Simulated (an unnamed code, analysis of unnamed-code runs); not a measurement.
# The self-interstitial Zn_i (4-fold void) in Li2ZnCl4 (Fd-3m) at charge 0, part 2 of 2

How does the lattice of Li2ZnCl4 (Fd-3m) respond to Zn_i (4-fold void) at charge 0, and which states lie at the filling edge? The model is a cell of 56 host atoms with 1 Zn put in.

unnamed code; plane-wave PAW DFT, PBEsol; relaxation and single points of a defect supercell.

So far: Starting point; Relaxing the atoms, PBEsol.

**3. Single point**

Level of this step: plane-wave PAW DFT, PBEsol; single point of a neutral defect supercell on the structure relaxed with PBEsol; PAW set soft_1 (unnamed code).

This run also reports how far each state near the gap is spread.

File q0.point/input.yaml:

```yaml
crystal:
  checkpoint: "../q0.relax_smeared.run"
  host: checkpoint
basis:
  ecutwfc: 420
  xc_grid: 2
hamiltonian:
  xc: pbesol
  pseudopotentials: { kind: paw, paw: { folder: soft_1 }, xc_functional: pbe }
kpoints:
  mp_grid: { grid: [1, 1, 1] }
scf:
  occupations: { method: fermi_dirac, width: 0.01 }
  max_iter: 60
output:
  forces: true
  eigenvalues: true
  charged_corrections:
    epsilon: 3.24
    static_epsilon: 8.04
    defect_position: [0.125, 0.408707, 0.341293]
  eigenstates: { localisation: true }
  populations: true
  band_densities: [{ bands: [v1, v1] }, { bands: [c1, c1] }]
  write_density: true
  write_potential: true
  volumetric_format: npy
checkpoint:
  read: "../q0.relax_smeared.run"
  write: "../q0.point.run"
  compress: false
  write_wavefunctions: false
  write_every: 100000
```

Command:

```sh
$ dft run input.yaml --threads 4 --pin off --max-ram 7536MiB --backend cpu --events-out ev --progress --plain --runs-dir out
```

Numbers of over 12 decimals in the logs are rounded to 6 here.

What it wrote:

```text
[...]
crystal.checkpoint: the structure is that of <dir>, a `relax` run, at its step 12: its result, under pbesol at a charge of 0 e; 57 atoms read, 0 with a starting moment; crystal.structure_sha256 for this input is
[...]
Crystal: 57 atoms, lattice volume = 1071.315 Å³
Basis set: ecut = 420 eV, 20863 PW (Γ), exchange–correlation on 144×144×144 points (8 copies of the dense FFT grid, shifted against one another)
Bands: 247, of which v1, the nominal top of the filled ones, is band 190 counted from 1 (189 counted from 0)
Symmetry: 1 space group operations
[...]
k-points: 1
[...]
Stability of the state it starts from, as read at its close in the unpolarized treatment: not read negative (Ritz values of 1 − χ₀K, real part plus size of imaginary part, from 1.1 to 1.5, by its mixing steps under no symmetry)
[...]
SCF iter   1: F=—  HF=-66804.848629 eV  |F-HF|=—  |Δ(HF+E_count)|=         —  Δρ=1.57e-6  dr2=3.64e-8  ethr=3.03e-11  ⟨swp⟩=5.0  Hψ=605  notcnv=0
[...]
SCF iter   2: F=-66804.848629 eV  HF=-66804.848629 eV  |F-HF|=6.14e-9  |Δ(HF+E_count)|=   1.15e-8  Δρ=1.00e-6  dr2=1.65e-8  ethr=9.58e-12  ⟨swp⟩=8.0  Hψ=1279  notcnv=0
SCF 1 converged in 2 iterations: F = -66804.848629 eV  dr2 = 1.65e-8
[...]
SCF converged after 2 iterations
Free energy (F): -66804.848629 eV
[...]
Internal energy: -66804.848629 eV  (E = F + TS)
E sigma→0 (E₀):  -66804.848629 eV
Fermi energy:    5.648378 eV
[...]
--- Forces (eV/Å), atoms counted from 1 ---
  atom   1  Li    -0.00052726     0.00070031     0.00033824
  atom   2  Li    -0.00135958    -0.00193266     0.00036261
  atom   3  Li     0.00012577     0.00064409     0.00070367
  [... 14 atoms left out ...]
  atom  18  Zn    -0.00781453     0.00305384     0.00715855
  [... 2 atoms left out ...]
  atom  21  Zn    -0.00169254    -0.00034030     0.00099538
  [... 9 atoms left out ...]
  atom  31  Cl    -0.00168787    -0.00102312    -0.00239921
  [... 1 atom left out ...]
  atom  33  Cl     0.00090760    -0.00101938    -0.00041189
  [... 7 atoms left out ...]
  atom  41  Cl     0.00246194    -0.00142972     0.00261138
  [... 4 atoms left out ...]
  atom  46  Cl     0.00239068     0.00197216    -0.00274167
  [... 2 atoms left out ...]
  atom  49  Cl     0.00013621    -0.00187441    -0.00352484
  [... 3 atoms left out ...]
  atom  53  Cl     0.00095949     0.00117067    -0.00114367
  [... 3 atoms left out ...]
  atom  57  Zn     0.00643230    -0.00387463    -0.00524329
  max |Σ_I F_I| component: 6.42e-5 eV/Å
--- Band table (eV) ---
[...]
--- Löwdin populations: 57 sites ---
  site symbol       q [e]
     0     Li      2.3534
     1     Li      2.3480
     2     Li      2.3534
  [... 14 atoms left out ...]
    17     Zn     11.0171
  [... 2 atoms left out ...]
    20     Zn     10.6150
  [... 9 atoms left out ...]
    30     Cl      7.6381
  [... 1 atom left out ...]
    32     Cl      7.5887
  [... 7 atoms left out ...]
    40     Cl      7.6380
  [... 4 atoms left out ...]
    45     Cl      7.6276
  [... 2 atoms left out ...]
    48     Cl      7.5886
  [... 3 atoms left out ...]
    52     Cl      7.5795
  [... 3 atoms left out ...]
    56     Zn     11.1864
  spilling = 0.007151 (of n_electrons = 380.000000)
--- Band densities, each state counted as filled ---
  window                                       electrons  max residual (eV)  cut levels
  bands: [v1, v1]                               2.000000             2.2e-9           0
  bands: [c1, c1]                               2.000000             1.7e-5           0
```

Wall time 5.5 s (4 threads of Arm Neoverse V1, shared host); peak memory 1.1 GiB; 20 s of CPU time.

States next to the filling edge at the first k-point, on the run's own zero (eigenstates.tsv). The participation number counts the atoms that a state is spread over, of 57; bands count from 0.

```
spin  band  energy (eV)  occupation  participation  largest share on  share
both   184        2.222        2.00           21.4              Cl46   0.11
both   185        2.293        2.00           14.9              Cl31   0.16
both   186        2.338        2.00           30.2              Cl48   0.07
both   187        2.407        2.00           22.2              Cl45   0.10
both   188        2.504        2.00           21.3              Cl46   0.11
both   189        4.766        2.00            6.1              Zn57   0.29
both   190        6.531        0.00           19.1              Zn21   0.12
both   191        7.160        0.00           20.7              Zn17   0.09
both   192        7.897        0.00           13.6              Zn18   0.17
both   193        8.047        0.00            7.8              Zn21   0.31
both   194        8.204        0.00           11.8              Zn23   0.23
```

Under PBEsol at the zone centre alone, the highest filled state is spread over 6 of 57 atoms, and the lowest empty one, 1.76 eV above it, is spread over 19 of 57 atoms.

Löwdin populations of the atoms near the centre, and their excess over far atoms of the same element, which can also hold differences between inequivalent host sites (the log counts sites from 0):

```
atom  distance from the centre (Å)  electrons  excess
Zn57                          0.62     11.186   0.573
Cl49                          2.14      7.589  -0.008
Zn18                          2.39     11.017   0.404
Cl33                          2.50      7.589  -0.008
Zn21                          2.52     10.615   0.002
Cl46                          2.84      7.628   0.031
Cl53                          2.92      7.580  -0.017
Cl31                          3.02      7.638   0.041
```

Smooth density of the highest filled band in the ab plane at fractional z = 0.341, through the centre, with atoms of Li and Cl and Zn within 0.45 Å of it.

Ten steps, logarithmic in the rise over the least value, from '_' (0.00 Å⁻³) to '@' (0.11 Å⁻³), each cell a mean:
```
____________________..______........______________________
__________________::::..__________________________________
________........__..::..__________________________________
______..::----::..__......________________________________
______::==++++==--..______________________________________
______..++####**==::..____________________________________
__..--====####**==::..____________________________________
__::++%%@@##++::....______________________________________
....++%%@@@@##==____________________________________......
==----==**##**--..________________________________..::----
**####**==--..____________________________________..::==++
##%%%%####++--..____________________________________::==**
%%@@%%%%%%..--..__::::____....________________..----..--**
##@@@@%%##++==..::++==..----::..______..::::..--**##++::++
**%%@@@@%%##++..==**====**++--::__....::==++**==##@@%%==--
==**######**==..--++--++**++--::..__..--++##%%%%**%%%%++..
::==++++++==::__::--..--====--....__..--++##%%@@**==**==__
__..::::::..__________..::::..________::==++####++......__
__________________________________....__::--====--..______
__..::--::..____________________..----..__..::::::________
__....::....____________________..::::..______..__________
____......________________________________________________
____::::::..________________........______________________
____........______________..........______________________
```
Columns run along a (10.2 Å), rows up along b (10.2 Å). Atoms in or near the plane, at fractional coordinates: Li at (0.40, 0.66), Li at (0.86, 0.12), Li at (0.13, 0.90), Li at (0.61, 0.37), Cl at (0.38, 0.89), Cl at (0.84, 0.35), Cl at (0.36, 0.37), Cl at (0.88, 0.88), Cl at (0.17, 0.68), Cl at (0.62, 0.13), Cl at (0.12, 0.13), Cl at (0.63, 0.62), Zn at (0.14, 0.46).

Smooth density of the lowest empty band in the ab plane at fractional z = 0.341, through the centre, with atoms of Li and Cl and Zn within 0.45 Å of it.

Ten steps, logarithmic in the rise over the least value, from '_' (0.00 × 1e-2 Å⁻³) to '@' (2.61 × 1e-2 Å⁻³), each cell a mean:
```
====--..______________________________....____..----..::==
----::..::____________....________....::::....==####**--::
..::..::--..____________________..::--======::++%%@@%%**::
__....__..____________________..::--==****##++--**%%%%##--
____..________________________..::--++##%%%%%%**==++**++::
____....________________________..::==##%%@@@@%%##==::____
____......__..________....______::--::++##@@@@@@%%**==::..
____________________::==--____::**####++==##%%%%##**==::..
________....______....::::::..::**@@@@%%++==****++==--..__
____......______..::----====--..==##@@%%**::--==--::..____
....::::..____..::--====++++++==::--****==....::....______
..::..::::__......::--==++++++++==::......______________..
....__--++--....__....::==++++++++--::__________________..
....__..----::..==####++::--======--..____________________
______..--====::++%%@@@@##--::--::..--..__________..______
____..--++****++==##@@@@%%==__....::--......::::__________
____::==**%%%%%%**==####**--__________......::::..________
____..--**%%@@@@@@##++::..__________________....__________
__::====--##@@@@@@@@##++--::..____________________________
__++##%%##==##@@@@@@##**==::..__________________..____....
..++%%@@@@**==##%%##**++--::____________________--::..::::
::--##@@@@##--==****++==::..____....____________::..::====
==::==**##++::::--==--::..________..______________::--====
==--....::::____......____________________________..--==++
```
Columns run along a (10.2 Å), rows up along b (10.2 Å). Atoms in or near the plane, at fractional coordinates: Li at (0.40, 0.66), Li at (0.86, 0.12), Li at (0.13, 0.90), Li at (0.61, 0.37), Cl at (0.38, 0.89), Cl at (0.84, 0.35), Cl at (0.36, 0.37), Cl at (0.88, 0.88), Cl at (0.17, 0.68), Cl at (0.62, 0.13), Cl at (0.12, 0.13), Cl at (0.63, 0.62), Zn at (0.14, 0.46).

Electrostatic potential energy in the ab plane at fractional z = 0.341, through the centre, with atoms of Li and Cl and Zn within 0.45 Å of it. With pseudopotentials it is smooth inside the atoms' cores, unlike the true potential.

Values in eV, 13 rows by 16 columns, each cell a mean:
```
  6  -2  -5   5   6 -11 -19   1   8   9   9   9   8  -2  -8   5
  5  -9 -16   3   4 -26 -34  -7   9   9   9   8   4 -25 -34  -6
  8   5   2   4   7   2  -2   6   9   9   7   4   1  -4  -7   5
  9   0 -28 -26   2   2  -7   2   7   4   1   1  -1   5   8   9
  9  -1 -29 -27   1  -4 -23  -5   3 -24 -31  -4   6   8   9   9
  8   3  -5   2   7   6   3   6   5 -13 -19   2   9   9   9   9
  5 -25 -35 -16   6   6   6   8   8   6   6   8   9   9   9   9
  6 -16 -28  -9   0 -24 -23   2   5  -7  -6   5  -2 -17  -4   8
  9   7   5   5   0 -26 -25   2   4  -9  -8   5 -16 -35 -19   7
  9   8   6   3   1   3   5   8   8   6   5   8   4  -4   3   9
  5 -13 -14   0   1   5   8   9   6 -15 -19   2   6  -1   0   7
  2 -26 -27   1   7   8   9   9   3 -28 -32  -3   4 -14 -11   5
  7   3   2   7   9   8   8   8   8   3   2   8   7   4   4   7
```
Columns run along a (10.2 Å; values clipped at the 3rd and 97th percentile), rows up along b (10.2 Å). Atoms in or near the plane, at fractional coordinates: Li at (0.40, 0.66), Li at (0.86, 0.12), Li at (0.13, 0.90), Li at (0.61, 0.37), Cl at (0.38, 0.89), Cl at (0.84, 0.35), Cl at (0.36, 0.37), Cl at (0.88, 0.88), Cl at (0.17, 0.68), Cl at (0.62, 0.13), Cl at (0.12, 0.13), Cl at (0.63, 0.62), Zn at (0.14, 0.46).

**4. Results**

- charge: 0
- total moment: none, the run has no spin polarisation
- energy gained in the first finished relaxation of this state as set up: 2.38 eV, from the start as set up
- largest displacement from the places given at the start: 0.85 Å
- neighbours of Zn57: Zn 2.25, Cl 2.28, Cl 2.49, Cl 2.50, Zn 2.99, Cl 3.30, Cl 3.30, Li 3.34, Li 3.35 Å
- highest filled state at the first k-point: spread over 6 of 57 atoms
- lowest empty state at the first k-point: 1.76 eV above it, spread over 19 of 57 atoms

**Reading.** At charge 0 the cell relaxes by 2.38 eV from its start (a figure that depends in part on that start) in its first finished relaxation; after the last one (PBEsol) atoms stand up to 0.85 Å from the places given at the start; at the first k-point the highest filled state is spread over 6 of 57 atoms and the lowest empty one lies 1.76 eV above it. The energy fell by 2.381 eV from the randomly displaced start; against the sites as typed, Cl46 ends farthest off, by 0.85 Å, once the mean shift is taken out. Zn57 ends 0.62 Å from where it was put, so the defect's name tells the start alone. Keep in mind: sampling at the zone centre alone can move energies of charged and open-shell states by tenths of an eV or more in cells of this size; PBEsol makes the gap too small and tends to spread out bound carriers.

[Logs are printed without paths, hosts, clocks, repeated set-up lines and the standing remarks that a program may print on its own settings, such as how far it seeks lower states.]

[Hosts, paths, dates, database ids (printed as entryN), source tags and the programs' standing remarks are cut or masked in the printed files.]

[A defect's name tells the site on which it was built; relaxed atoms can leave that site.]

[For some hosts the program warned that the k-mesh of the response run may be too coarse for force constants and the static dielectric constant; such warnings are not shown here.]
